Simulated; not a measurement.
# AlN (F-43m): Pt_Al, q = −1, part 2 of 2

How does the lattice of AlN (F-43m) respond to Pt_Al at charge −1, and which states lie at the filling edge? The model is a cell of 54 host atoms with 1 Al taken out and 1 Pt put in.

Plane-wave PAW DFT, r2SCAN; relaxation and single points of a defect supercell at fixed charge in a uniform background.

So far: The structure; Geometry, r2SCAN.

### Step 3. Single point on the relaxed structure

Level of this step: plane-wave PAW DFT, r2SCAN; single point of a charged defect supercell on the structure relaxed with r2SCAN; PAW set soft_1.

The relaxed structure is kept and the sampling changed to a 2×2×2 shifted mesh. This run also reports how far each state near the gap is spread, and the spin density at the nuclei.

The sampling is now a 2×2×2 shifted mesh.

qm1_M2.point/input.yaml

```yaml
crystal:
  checkpoint: "../qm1_M2.relax.run"
  host: checkpoint
total_charge: -1
basis:
  ecutwfc: 500
  xc_grid: 2
hamiltonian:
  xc: r2scan
  pseudopotentials: { kind: paw, paw: { folder: soft_1 } }
kpoints:
  mp_grid: { grid: [2, 2, 2], shift: [0.5, 0.5, 0.5] }
magnetization:
  spin_polarized: true
  initial_magnetization: 2
  spin_locking: { lock_magnetization: hard }
scf:
  occupations: { method: fermi_dirac, width: 0.01 }
  max_iter: 60
output:
  forces: true
  eigenvalues: true
  charged_corrections:
    epsilon: 4.64
    static_epsilon: 8.51
    defect_position: [0.333333, 0.666667, 0.666667]
  eigenstates: { localisation: true }
  populations: true
  efg: {}
checkpoint:
  read: "../qm1_M2.relax.run"
  write: "../qm1_M2.point.run"
  compress: false
  write_wavefunctions: false
  write_every: 100000
```

On the command line:

```
> dft run input.yaml --threads 4 --pin off --max-ram 7536MiB --backend cpu --events-out ev --progress --plain --runs-dir out
```

Numbers of over 12 decimals in the logs are rounded to 6 here.

Output:

```text
[...]
crystal.checkpoint: the structure is that of <dir>, a `relax` run, at its step 7: its result, under r2scan at a charge of -1 e; 54 atoms read, 0 with a starting moment; crystal.structure_sha256 for this input is
Pt: output.efg is read without spin–orbit coupling, which moves field gradients at and beside such atoms by some per cent and up to a factor of two; PAW files take it under magnetization.noncollinear and magnetization.spin_orbit
[...]
Crystal: 54 atoms, lattice volume = 563.102 Å³
Basis set: ecut = 500 eV, 14331 PW (Γ), exchange–correlation on 144×144×144 points (8 copies of the dense FFT grid, shifted against one another)
Bands: 171, of which v1, the nominal top of the filled ones, is band 116 counted from 1 (115 counted from 0)
Symmetry: 1 space group operations
[...]
k-points: 4 of 8 (time reversal used)
[...]
Stability of the state it starts from, as read at its close in the collinear treatment: not read, because the mixer in use, unlike msr1, does not test its closes by its own steps (another_mixer); its run was given moments
Starting moments: Σ|m| = 2 μB on 54 of 54 sites; this step starts from the density that it was given
[...]
SCF iter  10: F=-37048.666448 eV  HF=-37048.666448 eV  |F-HF|=7.75e-9  |Δ(HF+E_count)|=   3.54e-8  Δρ=1.47e-6 (↑1.47e-6 ↓1.39e-6)  dr2=2.79e-8  dr2_τ=4.43e-10  dr2_m=1.04e-9  M=2.000 μB ∫|m|=2.187 μB  ethr=4.31e-11  ⟨swp⟩=10.8  Hψ=5409  notcnv=0
SCF 1 converged in 10 iterations: F = -37048.666448 eV  dr2 = 2.79e-8
[...]
this state was not tested for a lower state beside it, because the mixer in use, unlike msr1, does not test its closes by its own steps (another_mixer; see scf.mixing.algorithm and scf.lower_state_search)
SCF converged after 10 iterations
Magnetization: 2.0000 μB (117.0000 up, 115.0000 down)
Absolute magnetization: 2.1911 μB (∫|ρ↑−ρ↓|, with the PAW one-centre terms)
[...]
Per-site moments (μB) at R_I (Å): [(0.000155755, 0.778494), (6.843017856716749e-5, 0.780834), (3.9263240620745165e-5, 0.779233), [... 51 left out ...]
Free energy (F): -37048.666448 eV
[...]
Internal energy: -37048.666448 eV  (E = F + TS)
E sigma→0 (E₀):  -37048.666448 eV
Fermi energy:    9.434460 (↑ 10.341314, ↓ 9.434460) eV
[...]
--- Forces (eV/Å), atoms counted from 1 ---
  atom   1  Al     0.05190307     0.03696439     0.04164372
  atom   2  N     -0.04972322    -0.04299194    -0.04467744
  [... 2 atoms left out ...]
  atom   5  Al     0.07045463    -0.01856134    -0.04989457
  [... 12 atoms left out ...]
  atom  18  N     -0.08843233     0.08435000     0.08323124
  [... 2 atoms left out ...]
  atom  21  Al    -0.05270706    -0.01451747     0.06038425
  [... 3 atoms left out ...]
  atom  25  Al    -0.05011233     0.05872968    -0.00905906
  [... 4 atoms left out ...]
  atom  30  N      0.08640637    -0.07780530     0.08000055
  [... 3 atoms left out ...]
  atom  34  N      0.08739199     0.07984872    -0.07265628
  atom  35  Pt    -0.05614059    -0.04978356    -0.05370938
  atom  36  N     -0.12090256    -0.11898558    -0.11395993
  [... 10 atoms left out ...]
  atom  47  Al    -0.01568538     0.06350884    -0.05550806
  [... 3 atoms left out ...]
  atom  51  Al    -0.01654351    -0.05537663     0.06389063
  [... 3 atoms left out ...]
  max |Σ_I F_I| component: 2.37e-2 eV/Å
--- PAW observables at the nuclei: V_zz in 10²¹ V/m², potentials from the cell's mean, atoms counted from 1 ---
  [... 8 lines on atoms farther from the defect left out ...]
  atom   5  Al V_zz =    -1.054032   η = 0.2867   by run symmetry: allowed
            electrostatic potential = -1231.492180 V   contact ρ = 10108.282603 e/Å³   contact ρ_s (e/Å³): all electrons -0.043980, valence -0.042516
  [... 24 lines on atoms farther from the defect left out ...]
  atom  18  N  V_zz =    +4.449482   η = 0.1336   by run symmetry: allowed
[...]
atom  21  Al V_zz =    -1.048202   η = 0.2794   by run symmetry: allowed
[...]
atom  25  Al V_zz =    -1.043579   η = 0.2781   by run symmetry: allowed
[...]
atom  30  N  V_zz =    +4.427936   η = 0.1349   by run symmetry: allowed
[...]
atom  34  N  V_zz =    +4.403233   η = 0.1363   by run symmetry: allowed
[...]
atom  35  Pt V_zz =   -42.546079   η = 0.0178   by run symmetry: allowed
[...]
atom  36  N  V_zz =    +1.728673   η = 0.0013   by run symmetry: allowed
[...]
atom  47  Al V_zz =    -1.043988   η = 0.2839   by run symmetry: allowed
[...]
atom  51  Al V_zz =    -1.047233   η = 0.2844   by run symmetry: allowed
[...]
--- Charged-cell corrections in eV (Makov–Payne, q = -1.000 e, ε = 4.640 of the electrons, 8.510 with the ions) ---
[...]
E_corr1          = +0.542727  (monopole, q²α_M/2εL)
  F Makov-Payne    = n/a  (the rows are of the electrons' constant alone; dft place-levels tells what screens the charge)
[...]
--- Band table (eV; the first three rows and the last of 8) ---
[...]
[... further k-points left out ...]
--- Löwdin populations: 54 sites ---
  site symbol       q [e]    m [muB]
     0     Al      1.8965     0.0005
     1      N      6.0529     0.0001
  [... 2 atoms left out ...]
     4     Al      1.9185     0.0089
  [... 12 atoms left out ...]
    17      N      5.9942     0.2504
  [... 2 atoms left out ...]
    20     Al      1.9188     0.0091
  [... 3 atoms left out ...]
    24     Al      1.9185     0.0089
  [... 4 atoms left out ...]
    29      N      5.9948     0.2489
  [... 3 atoms left out ...]
    33      N      5.9957     0.2465
    34     Pt     17.1312     0.8551
    35      N      6.0371     0.0787
  [... 10 atoms left out ...]
    46     Al      1.9186     0.0089
  [... 3 atoms left out ...]
    50     Al      1.9187     0.0091
  [... 3 atoms left out ...]
  spilling = 0.008195 (of n_electrons = 232.000000)
```

Elapsed: 2.1 min, on 4 threads of Arm Neoverse V1, shared host; peak memory 3.1 GiB.

The column dr2 measures how far the density is from self-consistency, as an energy; F and HF (Harris–Foulkes) agree once it is small.

Under r2SCAN at a 2×2×2 shifted mesh the largest force component on this structure is 0.12 eV/Å, so it isn't at rest in these settings.

From eigenstates.tsv, first k-point; energies on the run's zero. The participation number counts the atoms that a state is spread over, of 54; bands count from 0.

| spin | band | energy (eV) | occupation | participation | largest share on | share |
| --- | --- | --- | --- | --- | --- | --- |
| down | 109 | 6.784 | 1.00 | 26.3 | N54 | 0.08 |
| down | 110 | 6.934 | 1.00 | 29.2 | N54 | 0.06 |
| down | 111 | 6.935 | 1.00 | 29.2 | N2 | 0.06 |
| down | 112 | 7.845 | 1.00 | 3.3 | Pt35 | 0.53 |
| down | 113 | 7.845 | 1.00 | 3.3 | Pt35 | 0.53 |
| down | 114 | 9.188 | 1.00 | 4.4 | Pt35 | 0.43 |
| down | 115 | 9.960 | 0.00 | 4.5 | Pt35 | 0.42 |
| down | 116 | 9.961 | 0.00 | 4.5 | Pt35 | 0.42 |
| down | 117 | 12.238 | 0.00 | 50.4 | Al37 | 0.03 |
| down | 118 | 12.377 | 0.00 | 51.5 | Pt35 | 0.03 |
| down | 119 | 12.408 | 0.00 | 46.2 | Al27 | 0.04 |
| up | 111 | 6.907 | 1.00 | 27.0 | N2 | 0.07 |
| up | 112 | 7.600 | 1.00 | 3.5 | Pt35 | 0.51 |
| up | 113 | 7.603 | 1.00 | 3.5 | Pt35 | 0.51 |
| up | 114 | 8.789 | 1.00 | 5.5 | Pt35 | 0.34 |
| up | 115 | 8.798 | 1.00 | 5.6 | Pt35 | 0.34 |
| up | 116 | 8.912 | 1.00 | 4.8 | Pt35 | 0.41 |
| up | 117 | 12.140 | 0.00 | 41.3 | Pt35 | 0.07 |
| up | 118 | 12.316 | 0.00 | 48.9 | N10 | 0.03 |
| up | 119 | 12.382 | 0.00 | 46.7 | Al27 | 0.04 |
| up | 120 | 12.382 | 0.00 | 46.6 | Al11 | 0.04 |
| up | 121 | 13.075 | 0.00 | 43.6 | Al11 | 0.04 |

Under r2SCAN at the first k-point of a 2×2×2 shifted mesh, the highest filled state is spin down, spread over 4 of 54 atoms, and the lowest empty one, 0.77 eV above it, is spin down, spread over 5 of 54 atoms.

Löwdin populations of the atoms near the centre, and their excess over far atoms of the same element, which can also hold differences between inequivalent host sites (the log counts sites from 0):

| atom | distance from the centre (Å) | electrons | excess |
| --- | --- | --- | --- |
| Pt35 | 0.20 | 17.131 | - |
| N34 | 2.08 | 5.996 | -0.063 |
| N30 | 2.09 | 5.995 | -0.063 |
| N18 | 2.10 | 5.994 | -0.064 |
| N36 | 2.25 | 6.037 | -0.021 |
| Al51 | 3.07 | 1.919 | 0.022 |
| Al21 | 3.07 | 1.919 | 0.022 |
| Al47 | 3.08 | 1.919 | 0.022 |

The largest moments in the atoms' spheres: Pt35 0.63, N18 0.16, N30 0.16, N34 0.15, N36 0.07, N42 0.02 μB.

Contact couplings A = (2/3) μ0 ge μB gN μN ρs / (2S h), for each element's most abundant magnetic isotope:

| atom | isotope | distance from the centre (Å) | contact spin density (e/Å³) | A (MHz) |
| --- | --- | --- | --- | --- |
| Pt35 | 195Pt | 0.20 | -4.80 | -346.8 |
| N18 | 14N | 2.10 | 0.470 | 11.2 |
| N30 | 14N | 2.09 | 0.467 | 11.2 |
| N34 | 14N | 2.08 | 0.462 | 11.1 |
| Al17 | 27Al | 3.11 | -0.0464 | -4.0 |
| Al29 | 27Al | 3.11 | -0.0458 | -4.0 |
| Al33 | 27Al | 3.10 | -0.0449 | -3.9 |
| Al5 | 27Al | 3.08 | -0.0440 | -3.8 |
| Al13 | 27Al | 3.09 | -0.0440 | -3.8 |
| Al25 | 27Al | 3.09 | -0.0435 | -3.8 |

From the caveats of place-levels on the r2SCAN run of this state at a 2×2×2 shifted mesh, each cut to its opening words:

- charge −1 (2 μB): its alignment with the host at atomic sites is doubtful: the mean over the far sites moves by +0.2627 eV from their farther parts to their nearer, more than [...]
- charge −1 (2 μB): flagged: stability check not made

### Step 4. Outcome

```json
{
 "charge": "−1",
 "total moment": "2.00 μB, locked in the input",
 "energy gained in the first finished relaxation of this state as set up": "4.83 eV, from the randomly displaced start",
 "largest displacement from the ideal sites": "0.36 Å",
 "neighbours of Pt35": "N 2.05, N 2.17, N 2.17, N 2.17, Al 2.96, Al 2.96, Al 2.96 Å",
 "correction by place-levels, image charge and alignment (r2SCAN)": "-0.18 eV",
 "move of Pt35 off its site": "0.20 Å",
 "highest filled state at the first k-point": "spin down, spread over 4 of 54 atoms",
 "lowest empty state at the first k-point": "0.77 eV above it, spin down, spread over 5 of 54 atoms",
 "largest moment in an atom's sphere": "0.63 μB on Pt35",
 "largest contact hyperfine coupling": "-347 MHz (195Pt, Pt35)"
}
```

In words: At charge −1 the cell relaxes by 4.83 eV from its start (a figure that depends in part on that start) in its first finished relaxation; after the last one (r2SCAN) atoms stand up to 0.36 Å from the ideal sites; at the first k-point the highest filled state is spread over 4 of 54 atoms and the lowest empty one lies 0.77 eV above it. place-levels (r2SCAN) holds charge −1 at 2 μB (lowest) and 0 μB (0.27 eV over the lowest), and puts (0/−1) at 2.32 eV above the valence top, with a gap of 3.92 eV. The energy fell by 4.835 eV from the randomly displaced start; against the sites as typed, N36 ends farthest off, by 0.36 Å, once the mean shift is taken out. Against a neutral run at the same places, place-levels reads the difference in charge as narrow (0.96 Å where it is widest against the cell, wide from 1.31 Å); the carrier so read can be that of either run. Limits: r2SCAN makes the gap too small and tends to spread out bound carriers; spin–orbit coupling, which can matter with heavy atoms, is left out; force components of up to 0.12 eV/Å remain in a run at the final settings.

[Logs are printed without paths, hosts, clocks, repeated set-up lines and the standing remarks that a program may print on its own settings, such as how far it seeks lower states.]

[Hosts, paths, dates, database ids (printed as entryN), source tags and the programs' standing remarks are cut or masked in the printed files.]

[A defect's name tells the site on which it was built; relaxed atoms can leave that site.]

[For some hosts the program warned that the k-mesh of the response run may be too coarse for force constants and the static dielectric constant; such warnings are not shown here.]
